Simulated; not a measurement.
**YGa2 (P6/mmm): phonons along a line and the smearing**

Wanted: frequencies of YGa2 (P6/mmm) solved wavevector by wavevector at several smearings. The first relaxation steps of the session are not shown, so no cell shown is the starting entry, unless a step says so.

Method: DFT PBEsol, scalar-relativistic, plane waves, PAW.

This is a report of a sequence of runs, with most program output left out.

## 1. The cell after earlier relaxation steps

The structure is hexagonal, space group P6/mmm (No. 191). Conventional cell: a = 4.158 Å, b = 4.158 Å, c = 4.051 Å, α = 90.00°, β = 90.00°, γ = 120.00°. Nearest to Y lie 12 Ga at 3.14 Å. Nearest to Ga lie 3 Ga at 2.40 Å and 6 Y at 3.14 Å. Farther neighbours are not listed.

## 2. Relaxing tightly for phonons

Residual forces and stress shift phonon frequencies, so the cell is relaxed again, with tight thresholds and the mesh and smearing of this input. Earlier relaxation steps are not shown.

The input, input.yaml:

```yaml
crystal:
  lattice:
    - [4.1577847091, 0.0, 0.0]
    - [-2.0788923545, 3.6007471815, 0.0]
    - [0.0, 0.0, 4.0512296941]
  atoms:
    - { symbol: "Y", position: [0.0, 0.0, 0.0] }
    - { symbol: Ga, position: [0.3333333333, 0.6666666667, 0.5] }
    - { symbol: Ga, position: [0.6666666667, 0.3333333333, 0.5] }
kpoints:
  mp_grid: { grid: [9, 9, 8] }
hamiltonian:
  xc: pbesol
scf:
  occupations: { method: methfessel_paxton, width: 0.2 }
output:
  forces: true
  stress: true
  eigenvalues: true
relax:
  adjacent_minimum: "off"
  f_tol: 0.001
  max_steps: 60
  cell: { stress_tol: 0.01 }
```

The run is started by

```
$ dft run input.yaml --threads 4 --pin off --max-ram 8192MiB --backend cpu --events-out ev --progress --plain --runs-dir out
```

Elapsed: 4.5 s, on 4 threads of Arm Neoverse V1, shared host; peak memory 0.49 GiB; 16 s of CPU time.

Little changed from the start: no atom moved by 0.005 Å and no cell edge by 0.1 %.

Numbers from this step:

* pressure: -0.003827 GPa
* volume per atom: 20.22 Å³
* metallic on mesh: yes
* gap on the k-mesh: 0 eV

The largest force is now zero by symmetry and the largest stress component 0.0043 GPa, small enough for phonons.

## 3. Phonons along a line: Fermi–Dirac smearing of 0.1 eV

Each wavevector is solved by itself, so no interpolation smooths a dip of the branch.

The input, input.yaml:

```yaml
crystal:
  lattice:
    - [4.157494329, 0.0, 0.0]
    - [-2.0787471645, 3.600495705, 0.0]
    - [0.0, 0.0, 4.0518290341]
  atoms:
    - { symbol: "Y", position: [0.0, 0.0, 0.0] }
    - { symbol: Ga, position: [0.3333333333, 0.6666666667, 0.5] }
    - { symbol: Ga, position: [0.6666666667, 0.3333333333, 0.5] }
kpoints:
  mp_grid: { grid: [12, 12, 12] }
hamiltonian:
  xc: pbesol
scf:
  occupations: { method: fermi_dirac, width: 0.1 }
output:
  eigenvalues: true
phonons:
  method: dfpt
  qpoints:
    - [0, 0, 0]
    - [0.083333333, 0.0, 0.0]
    - [0.166666667, 0.0, 0.0]
    - [0.25, 0.0, 0.0]
    - [0.333333333, 0.0, 0.0]
    - [0.416666667, 0.0, 0.0]
    - [0.5, 0.0, 0.0]
```

It took 14 min on 4 threads; peak memory 3.5 GiB.

Each wavevector solved by linear response. The frequency by |q| along the line; 7 of 9 lines:

```csv
|q| along the line (Å⁻¹),mode 1 (cm⁻¹),mode 2 (cm⁻¹),mode 3 (cm⁻¹),mode 4 (cm⁻¹),mode 5 (cm⁻¹),mode 6 (cm⁻¹),mode 7 (cm⁻¹)
0.000,0,0,0,35.0,146,155,155
0.145,24.0,25.0,36.8,42.1,145,151,152
0.291,41.0,46.4,47.1,79.8,143,144,146
0.436,50.2,65.0,65.2,109,140,140,147
0.582,60.3,78.2,79.2,119,134,138,163
0.727,68.7,85.8,88.9,117,128,138,184
0.873,71.7,87.9,92.6,114,126,138,194
```

## 4. Wavevectors along a line: Fermi–Dirac smearing of 0.25 eV

The smearing blurs the Fermi surface that screens the phonons; a Fermi–Dirac width is an electronic temperature.

Edit input.yaml of step 3 so:

```diff
@@ -14,3 +14,3 @@
 scf:
-  occupations: { method: fermi_dirac, width: 0.1 }
+  occupations: { method: fermi_dirac, width: 0.25 }
 output:
```

Wider smearing eases the sum over k-points of a metal but moves the result away from its zero-temperature value.

Wall time 15 min (4 threads); peak memory 3.6 GiB; 58 min of CPU time.

Each wavevector solved by linear response. Table of frequency by |q| along the line; 7 of 9 lines:

```csv
|q| along the line (Å⁻¹),mode 1 (cm⁻¹),mode 2 (cm⁻¹),mode 3 (cm⁻¹),mode 4 (cm⁻¹),mode 5 (cm⁻¹),mode 6 (cm⁻¹),mode 7 (cm⁻¹)
0.000,0,0,0,34.6,152,154,154
0.145,23.8,24.7,36.8,41.7,151,151,152
0.291,42.6,46.1,46.7,79.3,146,146,149
0.436,51.3,64.7,64.7,108,140,145,147
0.582,60.6,78.5,78.7,119,133,142,162
0.727,67.4,86.8,88.4,119,127,140,182
0.873,69.9,89.5,92.1,118,124,140,192
```

Against step 3 (now smearing width 0.25 eV), the free energy moves by -36.6 meV an atom.

## 5. The lowest branch at each setting

The lowest frequency by |q| along the line:

```csv
|q| along the line (Å⁻¹),"fermi dirac 0.1 eV, k 12x12x12 (cm⁻¹)","fermi dirac 0.25 eV, k 12x12x12 (cm⁻¹)"
0.000,0,0
0.145,24.0,23.8
0.291,41.0,42.6
0.436,50.2,51.3
0.582,60.3,60.6
0.727,68.7,67.4
0.873,71.7,69.9
```

## 6. Results

```
phonon run of the rows without a label of their own         : PBEsol, k 12×12×12
lowest branch at the last solved point, Fermi–Dirac 0.1 eV  : 71.7 cm⁻¹ at |q| = 0.873 Å⁻¹
lowest branch at the last solved point, Fermi–Dirac 0.25 eV : 69.9 cm⁻¹ at |q| = 0.873 Å⁻¹
```

**Reading.** No branch softens by more than 4 % of the top frequency as the smearing narrows, so no anomaly that hangs on the smearing shows at these points. The line holds 7 wavevectors, so a narrow dip between them would be missed. Between Fermi–Dirac 0.25 eV and Fermi–Dirac 0.1 eV the largest change, with modes counted by rank of frequency, is in mode 5 at |q| = 0 Å⁻¹, from 152 to 146 cm⁻¹. Where branches cross, a count by rank can hide a softening. At the narrowest width the k mesh may not resolve the Fermi surface, so part of the change can be mesh noise.

[Logs are printed without paths, hosts, clocks, repeated set-up lines and the standing remarks that a program may print on its own settings, such as how far it seeks lower states.]

[Hosts, paths, dates, database ids (printed as entryN), source tags and the programs' standing remarks are cut or masked in the printed files.]
